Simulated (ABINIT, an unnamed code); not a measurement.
# A GW chain in ABINIT: AlN (P6_3mc), part 3 of 3

Wanted: ground state, empty states, screening and self-energy for AlN (P6_3mc).

ABINIT 10.8.3.22 (patched build); LDA and many-body steps on it, plane waves. Known limits of the many-body steps: not at the basis limit; coarse k mesh.

So far. Step 3 (Bands along the symmetry lines): The gap is 4.255 eV, as in the run before at this level. Step 4 (Empty states on the mesh, 3×3×2 mesh, 49 bands): On this mesh the gap is 4.255 eV.

The database entry behind the starting cell differs from later determinations by our own check (inner coordinate u about 0.002 short), so it need not match the best structure at ambient conditions.

### Step 5. Screening, 3×3×2 mesh, 45 bands, screening to 119.7 eV

The RPA dielectric matrix is built and inverted for each q.

This step: RPA screening on LDA, plane waves, norm-conserving pseudopotentials.

The input, run.abi:

```
acell 3*1.0 Angstrom
rprim 
  3.113000000011 -0.000000000003 0.000000000000
  -1.556500000003 2.695937081992 0.000000000000
  0.000000000000 0.000000000000 4.981000000000
ntypat 2
znucl 13 7
natom 4
typat 1 1 2 2
xred 
  0.333333333333 0.666666666667 0.000000000000
  0.666666666667 0.333333333333 0.500000000000
  0.333333333333 0.666666666667 0.380000000000
  0.666666666667 0.333333333333 0.880000000000
pp_dirpath "pseudos"
pseudos "Al.upf, N.upf"
ecut 36
ngkpt 3 3 2
nshiftk 1
shiftk 0 0 0
kptopt 1
chksymbreak 0
istwfk *1
occopt 1
irdwfk 1
optdriver 3
nband 45
ecuteps 4.4
inclvkb 2
awtr 1
symchi 1
indata_prefix "in"
outdata_prefix "out"
tmpdata_prefix "tmp"
```

Started as:

```sh
abinit run.abi > log
```

Numbers of over 12 decimals in the logs are rounded to 6 here.

The log of the run:

```text
.Version 10.8.3.22 of ABINIT. v10.8.2 released Aug 2026.

 Symmetries : space group P6_3 m c (#186); Bravais hP (primitive hexag.)
[... echo of the input left out ...]
== DATASET  1 ==================================================================
-   mpi_nproc: 1, omp_nthreads: -1 (-1 if OMP is not activated)

--- !DatasetInfo
iteration_state: {dtset: 1, }
dimensions: {natom: 4, nkpt: 6, mband: 45, nsppol: 1, nspinor: 1, nspden: 1, mpw: 2934, }
cutoff_energies: {ecut:  36.0, pawecutdg:  -1.0, }
electrons: {nelect:   1.60000000E+01, charge:   0.00000000E+00, occopt:   1.00000000E+00, tsmear:   1.00000000E-02, }

 SCREENING: Calculation of the susceptibility and dielectric matrices

 Based on a program developped by R.W. Godby, V. Olevano, G. Onida, and L. Reining.
 Incorporated in ABINIT by V. Olevano, G.-M. Rignanese, and M. Torrent.
.Using double precision arithmetic ; gwpc =  8

[... cell and pseudopotentials left out ...]
--------------------------------------------------------------------------------

 ==== K-mesh for the wavefunctions ====
 Number of points in the irreducible wedge :     6
[... list of points left out ...]
 Together with 12 symmetry operations and time-reversal symmetry
 yields    18 points in the full Brillouin Zone.

 ==== Q-mesh for the screening function ====
 Number of points in the irreducible wedge :     6
[... list of points left out ...]
 Together with 12 symmetry operations and time-reversal symmetry
 yields    18 points in the full Brillouin Zone.

 setmesh: FFT mesh size selected  =    20x   20x   36
          total number of points  =        14400

 vcoul_init : cutoff-mode = AUXILIARY_FUNCTION
 q-points for optical limit:   1
     1)      0.000010    0.000020    0.000030

- screening: taking advantage of time-reversal symmetry
- Maximum band index for partially occupied states nbvw = 8
- Remaining bands to be divided among processors   nbcw = 37
- Number of bands treated by each node ~37

 Number of electrons calculated from density =   16.0000; Expected =   16.0000
 average of density, n =  0.056718
 r_s =    1.6146
 omega_plasma =   22.9728 [eV]

 calculating chi0 at frequencies [eV] :
  1    0.000000E+00    0.000000E+00
  2    0.000000E+00    2.297283E+01

--------------------------------------------------------------------------------
  q-point number  1        q = ( 0.000000, 0.000000, 0.000000) [r.l.u.]
--------------------------------------------------------------------------------
[... chi0 elements left out ...]
 For q-point:  0.000010 0.000020 0.000030
  dielectric constant =   5.0497
  dielectric constant without local fields =   5.5137

  Average fulfillment of the sum rule on Im[epsilon] for q-point    1 :     55.72  [%]
[... wings left out ...]
  q-point number  2        q = ( 0.333333, 0.000000, 0.000000) [r.l.u.]
--------------------------------------------------------------------------------
[... chi0 elements left out ...]
  Average fulfillment of the sum rule on Im[epsilon] for q-point    2 :     65.55  [%]

 [... 4 further q-points ...]
```

Numbers from this step:

```yaml
eps_infinity_with_local_fields_on_this_mesh_along_the_program_s_q_direction: 5.050
the_same_without_local_fields: 5.514
plasma_frequency: 22.97 eV
plane_waves_in_the_screening_matrix: 135
```

Local fields lower ε∞ by 8 %. On a Γ-centred mesh this coarse the value itself is usually too large, while a short band sum pulls it down.

### Step 6. Self-energy, 3×3×2 mesh, 45 bands, screening to 119.7 eV

The self-energy is evaluated for the states that the input lists, and the levels follow from it, in one-shot runs by the linearised quasiparticle equation.

This step: G0W0 on LDA, plane waves, norm-conserving pseudopotentials.

Edit run.abi of step 5 so:

```diff
@@ -25,8 +25,15 @@
 irdwfk 1
-optdriver 3
+optdriver 4
 nband 45
+gwcalctyp 0
+ecutsigx 36
+symsigma 1
+nkptgw 1
+kptgw 
+  0.0000000000 0.0000000000 0.0000000000
+bdgw 
+  6 10
 ecuteps 4.4
-inclvkb 2
-awtr 1
-symchi 1
+irdscr 1
+ppmodel 1
 indata_prefix "in"
```

Started as:

```sh
abinit run.abi > log
```

The log of the run:

```text
.Version 10.8.3.22 of ABINIT. v10.8.2 released Aug 2026.

 Symmetries : space group P6_3 m c (#186); Bravais hP (primitive hexag.)
[... echo of the input left out ...]
== DATASET  1 ==================================================================
-   mpi_nproc: 1, omp_nthreads: -1 (-1 if OMP is not activated)

--- !DatasetInfo
iteration_state: {dtset: 1, }
dimensions: {natom: 4, nkpt: 6, mband: 45, nsppol: 1, nspinor: 1, nspden: 1, mpw: 2934, }
cutoff_energies: {ecut:  36.0, pawecutdg:  -1.0, }
electrons: {nelect:   1.60000000E+01, charge:   0.00000000E+00, occopt:   1.00000000E+00, tsmear:   1.00000000E-02, }

 SIGMA: Calculation of the GW corrections

 Based on a program developped by R.W. Godby, V. Olevano, G. Onida, and L. Reining.
 Incorporated in ABINIT by V. Olevano, G.-M. Rignanese, and M. Torrent.
.Using double precision arithmetic ; gwpc =  8

[... cell and pseudopotentials left out ...]
--------------------------------------------------------------------------------

 ==== K-mesh for the wavefunctions ====
 Number of points in the irreducible wedge :     6
[... list of points left out ...]
 Together with 12 symmetry operations and time-reversal symmetry
 yields    18 points in the full Brillouin Zone.

 ==== Q-mesh for screening function ====
 Number of points in the irreducible wedge :     6
[... list of points left out ...]
 Together with 12 symmetry operations and time-reversal symmetry
 yields    18 points in the full Brillouin Zone.

 vcoul_init : cutoff-mode = AUXILIARY_FUNCTION
 q-points for optical limit:   1
     1)      0.000010    0.000020    0.000030
 setmesh: FFT mesh size selected  =    27x   27x   54
          total number of points  =        39366

 Number of electrons calculated from density =   16.0000; Expected =   16.0000
 average of density, n =  0.056718
 r_s =    1.6146
 omega_plasma =   22.9728 [eV]

 === KS Band Gaps ===
  >>>> For spin  1
   Minimum direct gap =   4.2550 [eV], located at k-point      :   0.0000  0.0000  0.0000
   Fundamental gap    =   4.2550 [eV], Top of valence bands at :   0.0000  0.0000  0.0000
                                       Bottom of conduction at :   0.0000  0.0000  0.0000
 SIGMA fundamental parameters:
 PLASMON POLE MODEL  1
 number of plane-waves for SigmaX                 2863
 number of plane-waves for SigmaC and W            135
 number of plane-waves for wavefunctions          2863
 number of bands                                    45
 number of independent spin polarizations            1
 number of spinorial components                      1
 number of k-points in IBZ                           6
 number of q-points in IBZ                           6
 number of symmetry operations                      12
 number of k-points in BZ                           18
 number of q-points in BZ                           18
 number of frequencies for dSigma/dE                 9
 frequency step for dSigma/dE [eV]                0.25
 number of omega for Sigma on real axis              0
 max omega for Sigma on real axis  [eV]           0.00
 zcut for avoiding poles [eV]                     0.10

 EPSILON^-1 parameters (SCR file):
 dimension of the eps^-1 matrix on file            135
 dimension of the eps^-1 matrix used               135
 number of plane-waves for wavefunctions          2863
 number of bands                                    45
 number of q-points in IBZ                           6
 number of frequencies                               2
 number of real frequencies                          1
 number of imag frequencies                          1

 matrix elements of self-energy operator (all in [eV])

 Perturbative Calculation

--- !SelfEnergy_ee
iteration_state: {dtset: 1, }
kpoint     : [   0.000,    0.000,    0.000, ]
spin       : 1
KS_gap     :    4.255
QP_gap     :    5.571
Delta_QP_KS:    1.316
data: !SigmaeeData |
     Band     E0 <VxcDFT>   SigX SigC(E0)      Z dSigC/dE  Sig(E)    E-E0       E
        6   5.481 -16.826 -20.889   3.756   0.792  -0.262 -17.070  -0.243   5.238
        7   5.481 -16.826 -20.889   3.756   0.792  -0.262 -17.070  -0.243   5.238
        8   5.659 -16.916 -20.711   3.596   0.794  -0.260 -17.074  -0.158   5.501
        9   9.914 -12.734  -7.790  -3.530   0.819  -0.221 -11.576   1.158  11.072
       10  12.222 -11.070  -5.601  -3.963   0.828  -0.207  -9.823   1.247  13.468

== END DATASET(S) ==============================================================
================================================================================

 -outvars: echo values of variables after computation  --------
           etotal      0.0000000000E+00
            nband          45
             nkpt           6
          spgroup         186
 [... the other variables as echoed above ...]

 Calculation completed.
```

Numbers from this step:

```
G0W0 gap on the points computed              : 5.571 eV
starting gap on the mesh                     : 4.255 eV
k of the valence top                         : 0, 0, 0
k of the conduction bottom                   : 0, 0, 0
Z at the valence top                         : 0.794
Z at the conduction bottom                   : 0.819
least direct G0W0 gap on the computed points : 5.571 eV
```

The gap on the mesh goes from 4.26 eV to 5.57 eV, a correction of +1.32 eV.

Limits: finite bands, cutoff and mesh; coarse k mesh. v1 is the top filled band, c1 the lowest empty one. The levels before and after the correction (eV, zero at the valence-band top of each column):

```csv
,conduction bottom,valence top
Kohn-Sham,4.26,0.00
G0W0,5.57,0.00
```

```
             level  energy (eV)
Kohn-Sham  Γ v3-v2       -0.178
Kohn-Sham     Γ v1        0.000
Kohn-Sham     Γ c1        4.255
Kohn-Sham     Γ c2        6.563
     G0W0  Γ v3-v2       -0.263
     G0W0     Γ v1        0.000
     G0W0     Γ c1        5.571
     G0W0     Γ c2        7.967
```

### Step 8. Summary of results

```
LDA gap              : 4.26 eV, direct
G0W0 gap on the mesh : 5.57 eV
GW settings          : 3×3×2 mesh, 45 bands, screening to 119.7 eV, Godby-Needs plasmon pole
known limits         : not at the basis limit; coarse k mesh
```

**Reading.** G0W0 moves the gap on the mesh from 4.26 eV to 5.57 eV (+1.32 eV), with Z of 0.79 and 0.82 at the edges. Local fields lower the RPA ε∞ on this mesh from 5.51 to 5.05; a Γ-centred mesh this coarse tends to raise both, most where the direct gap is narrow, while a short band sum lowers them. Only 1 of the mesh's irreducible points was corrected, so a valley elsewhere could overtake. The dearest step here is «bands along the symmetry lines». Bands and cutoff are finite, so the gap is not at the basis limit. The miss can reach some tenths of an eV and take either sign; the mesh is an error of its own. In the G0W0 run levels were corrected at 1 k point alone, so a gap called «on the mesh» is the least over those, and an edge elsewhere would be missed. The 3×3×2 mesh is coarse for this cell, which bears on the long-range parts of exchange and screening.

[Paths, hosts, dates, memory and timing lines, banners, echoed tables and standing remarks are left out of the program output.]

[Logs are printed without paths, hosts, clocks, repeated set-up lines and the standing remarks that a program may print on its own settings, such as how far it seeks lower states.]

[Runs of the session that timed out or met a known fault of the program may be left out.]

[Hosts, paths, dates, database ids (printed as entryN), source tags and the programs' standing remarks are cut or masked in the printed files.]

[G0W0 gaps are taken among the corrected bands and points alone; a level outside them can change the order at an edge.]

[Where the unnamed code stands beside ABINIT at settings called matched, ABINIT's density can come from a denser mesh and the files from another edition; pairs whose starting gaps differed by over 0.03 eV were left out, so agreement reads better than it is.]
